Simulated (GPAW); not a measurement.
# Quasiparticle gap of SnS (puckered monolayer (GeS type)) in GPAW

How does a plane-wave GW calculation on SnS (puckered monolayer (GeS type)) run from the first input to the gap?

Method: LDA and many-body steps on it, plane waves, in GPAW 26.7.0.

**The experiments to reproduce.**

- Gap 1.95 eV: optical gap from PL emission peak; micro-photoluminescence, 543 nm excitation; 300 K; monolayer (liquid-exfoliated sheets drop-cast on SiO2) on SiO2 (“Liquid Phase Isolation of SnS Monolayers with Enhanced Optoelectronic Properties”, 2022, pmc:9951343).

This is a report of a sequence of runs, with most program output left out.

## (1) Set-up

The cell holds 4 atoms: 2 Sn and 2 S. Cell: a = 4.371 Å, b = 3.642 Å, c = 13.400 Å, α = 90.0°, β = 90.0°, γ = 90.0°. Vacuum lies along c.

The start is a generated structure, not a measured one.

## (2) Relaxation

This step: GPAW 26.7.0; DFT, LDA, plane waves, PAW.

A relaxation at this level of theory: leftover forces would pass straight into the levels.

run.py

```python
import json
import numpy as np
from gpaw.mpi import world
from ase import Atoms
from ase.constraints import FixSymmetry
from ase.filters import FrechetCellFilter
from ase.optimize import BFGS
from gpaw import GPAW, PW, FermiDirac

atoms = Atoms(['Sn', 'S', 'Sn', 'S'],
    cell=[[4.3709538600, 0.0000000000, 0.0000000000],
      [0.0000000000, 3.6424615500, 0.0000000000],
      [0.0000000000, 0.0000000000, 13.4000000000]],
    scaled_positions=[[0.1000000000, 0.0000000000, 0.5906084963],
      [0.5000000000, 0.5000000000, 0.5761111368],
      [0.6000000000, 0.5000000000, 0.4093915037],
      [0.0000000000, 0.0000000000, 0.4238888632]],
    pbc=(True, True, False))
atoms.set_constraint(FixSymmetry(atoms))
atoms.calc = GPAW(mode=PW(550),
    xc='LDA',
    kpts={'size': (6, 8, 1), 'gamma': True},
    occupations=FermiDirac(0.02),
    convergence={'density': 1e-5},
    txt='relax.txt')
steps = []
opt = BFGS(FrechetCellFilter(atoms, mask=[1, 1, 0, 0, 0, 1]), logfile='bfgs.log')
opt.attach(lambda: steps.append([atoms.get_potential_energy(), atoms.cell[:], atoms.positions.copy(), atoms.get_forces()]))
converged = opt.run(fmax=0.03, steps=50)
res = {'converged': bool(converged), 'steps': steps, 'cell': atoms.cell[:], 'frac': atoms.get_scaled_positions()}

if world.rank == 0:
    with open('result.json', 'w') as f:
        json.dump(res, f, default=lambda x: x.tolist())
```

Run with:

```sh
mpirun -n 16 gpaw python run.py
```

The job ended after 2.2 min (16 MPI ranks of Arm Neoverse V2, shared host; peak memory 4 GiB).

Step by step:

| step | energy less that of the first step (eV) | largest force (eV/Å) |
| --- | --- | --- |
| 1 | 0.0000 | 3.3983 |
| 2 | -0.4733 | 2.0836 |
| 3 | -0.8371 | 0.6638 |
| 4 | -0.8909 | 0.1908 |
| 5 | -0.8984 | 0.0959 |
| 6 | -0.9015 | 0.1243 |
| 7 | -0.9097 | 0.1642 |
| 8 | -0.9217 | 0.1733 |
| 9 | -0.9356 | 0.1462 |
| 10 | -0.9441 | 0.0415 |
| 11 | -0.9478 | 0.1075 |
| 12 | -0.9511 | 0.1420 |
| 13 | -0.9569 | 0.1860 |
| 14 | -0.9625 | 0.1850 |
| 15 | -0.9660 | 0.1557 |
| 16 | -0.9680 | 0.1478 |
| 17 | -0.9705 | 0.1445 |
| 18 | -0.9741 | 0.1521 |
| 19 | -0.9791 | 0.1360 |
| 20 | -0.9827 | 0.0670 |
| 21 | -0.9832 | 0.0160 |

The atoms that moved most (Å):

| atom | dx | dy | dz | length |
| --- | --- | --- | --- | --- |
| Sn3 | -0.127 | 0.000 | -0.242 | 0.273 |
| Sn1 | -0.127 | 0.000 | 0.242 | 0.273 |
| S2 | 0.127 | 0.000 | 0.058 | 0.139 |
| S4 | 0.127 | 0.000 | -0.058 | 0.139 |

The relaxed structure:

```cif
data_structure
_symmetry_space_group_name_H-M 'P 1'
_symmetry_Int_Tables_number 1
_cell_length_a 4.0238
_cell_length_b 3.9775
_cell_length_c 13.4000
_cell_angle_alpha 90.000
_cell_angle_beta 90.000
_cell_angle_gamma 90.000
_cell_volume 214.46
loop_
_atom_site_label
_atom_site_type_symbol
_atom_site_fract_x
_atom_site_fract_y
_atom_site_fract_z
_atom_site_occupancy
Sn1 Sn 0.06855 0.00000 0.60868 1
S2 S 0.53145 0.50000 0.58047 1
Sn3 Sn 0.56855 0.50000 0.39132 1
S4 S 0.03145 0.00000 0.41953 1
```

## (3) Ground state

The ground-state density comes first.

run.py

```python
import json
import numpy as np
from gpaw.mpi import world
from ase import Atoms
from gpaw import GPAW, PW, FermiDirac

atoms = Atoms(['Sn', 'S', 'Sn', 'S'],
    cell=[[4.0238411343, 0.0000000000, 0.0000000000],
      [0.0000000000, 3.9774756186, 0.0000000000],
      [0.0000000000, 0.0000000000, 13.4000000000]],
    scaled_positions=[[0.0685467849, 0.0000000000, 0.6086847123],
      [0.5314451279, 0.5000000000, 0.5804681224],
      [0.5685467849, 0.5000000000, 0.3913152877],
      [0.0314451279, 0.0000000000, 0.4195318776]],
    pbc=(True, True, False))
calc = GPAW(mode=PW(450),
    xc='LDA',
    kpts={'size': (8, 8, 1), 'gamma': True},
    occupations=FermiDirac(0.001),
    nbands=-8,
    convergence={'density': 1e-6, 'bands': -3},
    maxiter=100,
    txt='gs.txt')
atoms.calc = calc
res = {'energy': atoms.get_potential_energy()}
kpts = calc.get_ibz_k_points()
res['kpts'] = kpts
res['eigenvalues'] = [calc.get_eigenvalues(kpt=k) for k in range(len(kpts))]
res['n_electrons'] = calc.get_number_of_electrons()
calc.write('gs.gpw')

if world.rank == 0:
    with open('result.json', 'w') as f:
        json.dump(res, f, default=lambda x: x.tolist())
```

Run with:

```sh
mpirun -n 16 gpaw python run.py
```

Elapsed: 7.4 s, on 16 MPI ranks; peak memory 3 GiB; 1.8 min of CPU time.

This step gave:

```
total energy               : -20.10 eV
gap                        : 1.167 eV
k of the valence top       : 0.375, 0, 0
k of the conduction bottom : 0, 0, 0
least direct gap           : 1.228 eV
```

The gap is indirect, with the least direct gap 0.06 eV higher.

## (4) Bands along the symmetry lines

The cheap functional maps the bands first; the places of the edges decide which points the dearer methods must see.

run.py

```python
import json
import numpy as np
from gpaw.mpi import world
from gpaw import GPAW

path = [[0.000000, 0.000000, 0.000000],
    [0.062500, 0.000000, 0.000000],
    [0.125000, 0.000000, 0.000000],
    [0.187500, 0.000000, 0.000000],
    [0.250000, 0.000000, 0.000000],
    [0.312500, 0.000000, 0.000000],
    [0.375000, 0.000000, 0.000000],
    [0.437500, 0.000000, 0.000000],
    [0.500000, 0.000000, 0.000000],
    [0.500000, 0.062500, 0.000000],
    [0.500000, 0.125000, 0.000000],
    [0.500000, 0.187500, 0.000000],
    [0.500000, 0.250000, 0.000000],
    [0.500000, 0.312500, 0.000000],
    [0.500000, 0.375000, 0.000000],
    [0.500000, 0.437500, 0.000000],
    [0.500000, 0.500000, 0.000000],
    [0.437500, 0.500000, 0.000000],
    [0.375000, 0.500000, 0.000000],
    [0.312500, 0.500000, 0.000000],
    [0.250000, 0.500000, 0.000000],
    [0.187500, 0.500000, 0.000000],
    [0.125000, 0.500000, 0.000000],
    [0.062500, 0.500000, 0.000000],
    [0.000000, 0.500000, 0.000000],
    [0.000000, 0.437500, 0.000000],
    [0.000000, 0.375000, 0.000000],
    [0.000000, 0.312500, 0.000000],
    [0.000000, 0.250000, 0.000000],
    [0.000000, 0.187500, 0.000000],
    [0.000000, 0.125000, 0.000000],
    [0.000000, 0.062500, 0.000000],
    [0.000000, 0.000000, 0.000000]]
calc = GPAW('gs.gpw').fixed_density(kpts=path,
    symmetry='off',
    nbands=30,
    convergence={'bands': 26},
    txt='bands.txt')
res = {}
kpts = calc.get_ibz_k_points()
res['kpts'] = kpts
res['eigenvalues'] = [calc.get_eigenvalues(kpt=k) for k in range(len(kpts))]
res['n_electrons'] = calc.get_number_of_electrons()

if world.rank == 0:
    with open('result.json', 'w') as f:
        json.dump(res, f, default=lambda x: x.tolist())
```

Run with:

```sh
mpirun -n 16 gpaw python run.py
```

Wall time 8.5 s (16 MPI ranks); peak memory 2.8 GiB; 2.1 min of CPU time.

Numbers from this step:

| Property | Result |
| --- | --- |
| gap | 1.167 eV |
| k of the valence top | 0.375, 0, 0 |
| k of the conduction bottom | 0, 0, 0 |
| least direct gap | 1.228 eV |

The gap is 1.167 eV, as in the run before at this level.

Electronic bands along the path, in eV, zero at the top of the highest filled band:

| point | band 17 | band 18 | band 19 | band 20 | band 21 | band 22 | band 23 | band 24 |
| --- | --- | --- | --- | --- | --- | --- | --- | --- |
| Γ | -3.53 | -2.03 | -2.02 | -0.06 | 1.17 | 3.49 | 3.52 | 4.57 |
| halfway | -2.82 | -1.76 | -0.60 | -0.59 | 1.80 | 2.26 | 3.13 | 3.74 |
| X | -1.98 | -1.98 | -0.49 | -0.49 | 1.83 | 1.83 | 2.57 | 2.57 |
| halfway | -2.48 | -2.48 | -1.63 | -1.63 | 2.54 | 2.54 | 3.90 | 3.90 |
| S | -3.74 | -3.74 | -1.85 | -1.85 | 3.69 | 3.69 | 4.39 | 4.39 |
| halfway | -2.50 | -2.50 | -1.66 | -1.66 | 2.52 | 2.52 | 3.86 | 3.86 |
| Y | -1.99 | -1.99 | -0.55 | -0.55 | 1.77 | 1.77 | 2.50 | 2.50 |
| halfway | -2.85 | -1.77 | -0.66 | -0.58 | 1.79 | 2.26 | 3.09 | 3.80 |
| Γ | -3.53 | -2.03 | -2.02 | -0.06 | 1.17 | 3.49 | 3.52 | 4.57 |

## (5) Empty states on the mesh, 8×8×1 mesh, 358 bands

The sums over transitions need many empty states on a uniform mesh; this step solves for them.

run.py

```python
import json
import numpy as np
from gpaw.mpi import world
from gpaw import GPAW

calc = GPAW('gs.gpw').fixed_density(kpts={'size': (8, 8, 1), 'gamma': True},
    parallel={'domain': 1, 'band': 1},
    txt='nscf.txt')
calc.diagonalize_full_hamiltonian(nbands=358)
calc.write('full.gpw', mode='all')
res = {}
kpts = calc.get_ibz_k_points()
res['kpts'] = kpts
res['eigenvalues'] = [calc.get_eigenvalues(kpt=k) for k in range(len(kpts))]
res['n_electrons'] = calc.get_number_of_electrons()

if world.rank == 0:
    with open('result.json', 'w') as f:
        json.dump(res, f, default=lambda x: x.tolist())
```

Run with:

```sh
mpirun -n 16 gpaw python run.py
```

Wall time 3.7 min (16 MPI ranks); peak memory 25 GiB; 52 min of CPU time.

This step gave:

| Item | Value |
| --- | --- |
| gap | 1.167 eV |
| k of the valence top | 0.375, 0, 0 |
| k of the conduction bottom | 0, 0, 0 |
| least direct gap | 1.228 eV |
| k points computed | 25 |
| lowest point of the top converged band, above the valence top | 75.0769 eV |

On this mesh the gap is 1.167 eV.

## (6) Screening and self-energy, 8×8×1 mesh, 161 bands, screening to 48 eV

G0W0 replaces the xc potential by the self-energy, built once from these orbitals. Only a window of levels is corrected, while the sums run over the empty bands that the input names.

This step: G0W0 on LDA, plane waves, PAW.

run.py

```python
import json
import numpy as np
from gpaw.mpi import world
from gpaw.response.g0w0 import G0W0

gw = G0W0('full.gpw',
    filename='gw',
    kpts=[0, 15],
    bands=(18, 22),
    ecut=48,
    nbands=161,
    truncation='2D',
    integrate_gamma='sphere',
    q0_correction=True,
    frequencies={'type': 'nonlinear', 'domega0': 0.15, 'omega2': 15.0},
    eta=0.1,
    nblocksmax=True)
gw.calculate()
res = {mode: {k: v for k, v in r.items() if k != 'sigma_eskwn'}
       for mode, r in gw.all_results.items()}

if world.rank == 0:
    with open('result.json', 'w') as f:
        json.dump(res, f, default=lambda x: x.tolist())
```

Run with:

```sh
mpirun -n 16 gpaw python run.py
```

Elapsed: 3 min, on 16 MPI ranks; peak memory 7.3 GiB; 39 min of CPU time.

This step gave:

- G0W0 gap on the points computed: 1.785 eV
- least direct G0W0 gap on the computed points: 2.000 eV
- Z at the valence top: 0.7345
- Z at the conduction bottom: 0.7547
- starting gap on the mesh: 1.167 eV
- k of the valence top: 0.375, 0, 0
- k of the conduction bottom: 0, 0, 0

The gap on the mesh goes from 1.17 eV to 1.79 eV, a correction of +0.62 eV.

Limits: finite bands, cutoff and mesh; no spin-orbit coupling. v1 is the top filled band, c1 the lowest empty one. The levels before and after the correction (eV, zero at the valence-band top of each column):

|  | conduction bottom | valence top |
| --- | --- | --- |
| Kohn-Sham | 1.17 | 0.00 |
| G0W0 | 1.79 | 0.00 |

|  | level | energy (eV) |
| --- | --- | --- |
| Kohn-Sham | Γ v2 | -2.019 |
| Kohn-Sham | Γ v1 | -0.061 |
| Kohn-Sham | Γ c1 | 1.167 |
| Kohn-Sham | Γ c2 | 3.487 |
| Kohn-Sham | (0.375 0 0) v2 | -0.893 |
| Kohn-Sham | (0.375 0 0) v1 | 0.000 |
| Kohn-Sham | (0.375 0 0) c1 | 1.365 |
| Kohn-Sham | (0.375 0 0) c2 | 2.441 |
| G0W0 | Γ v2 | -2.241 |
| G0W0 | Γ v1 | -0.214 |
| G0W0 | Γ c1 | 1.785 |
| G0W0 | Γ c2 | 4.068 |
| G0W0 | (0.375 0 0) v2 | -1.071 |
| G0W0 | (0.375 0 0) v1 | 0.000 |
| G0W0 | (0.375 0 0) c1 | 2.113 |
| G0W0 | (0.375 0 0) c2 | 3.163 |

## (7) Where the time went

Times are wall times on 16 MPI ranks of Arm Neoverse V2, shared host, good to a factor of about two.

| step | time | share | memory (GiB) |
| --- | --- | --- | --- |
| relaxation | 2.2 min | 24 % | 4.0 |
| ground state | 7.4 s | 1 % | 3.0 |
| bands along the symmetry lines | 8.5 s | 2 % | 2.8 |
| empty states on the mesh | 3.7 min | 40 % | 25 |
| screening and self-energy | 3 min | 33 % | 7.3 |

## (8) Outcome

| Quantity | Value |
| --- | --- |
| LDA gap | 1.17 eV, indirect |
| G0W0 gap on the mesh | 1.79 eV |
| GW settings | 8×8×1 mesh, 161 bands, screening to 48 eV, full frequency, Hilbert transform |
| known limits | not at the basis limit; no spin-orbit coupling |

**Reading.** G0W0 moves the gap on the mesh from 1.17 eV to 1.79 eV (+0.62 eV), with Z of 0.73 and 0.75 at the edges. Only 2 of the mesh's irreducible points were corrected, so a valley elsewhere could overtake. Against experiment, by G0W0@LDA: the direct gap of 2.00 eV lies +0.05 eV from the measured 1.95 eV (exciton, 300 K, on SiO2, 2022). An exciton line or allowed optical edge lies below the quasiparticle gap by the binding energy; a forbidden edge can push the onset above it. The computed sheet is free-standing; a substrate or cover screens it further and lowers both gap and binding, while the exciton line moves little. The calculation has static nuclei and no excitons; a measured gap holds zero-point and thermal motion, which mostly lowers it. Bands and cutoff are finite, so the gap is not at the basis limit. The miss can reach some tenths of an eV and take either sign; the mesh is an error of its own. These stock PAW sets were not made for GW. In the G0W0 run levels were corrected at 2 k points alone, so a gap called «on the mesh» is the least over those, and an edge elsewhere would be missed. The many-body steps are scalar-relativistic: spin-orbit coupling is not in them.

[Paths, hosts, dates, memory and timing lines, banners, echoed tables and standing remarks are left out of the program output.]

[Logs are printed without paths, hosts, clocks, repeated set-up lines and the standing remarks that a program may print on its own settings, such as how far it seeks lower states.]

[Runs of the session that timed out or met a known fault of the program may be left out.]

[Hosts, paths, dates, database ids (printed as entryN), source tags and the programs' standing remarks are cut or masked in the printed files.]
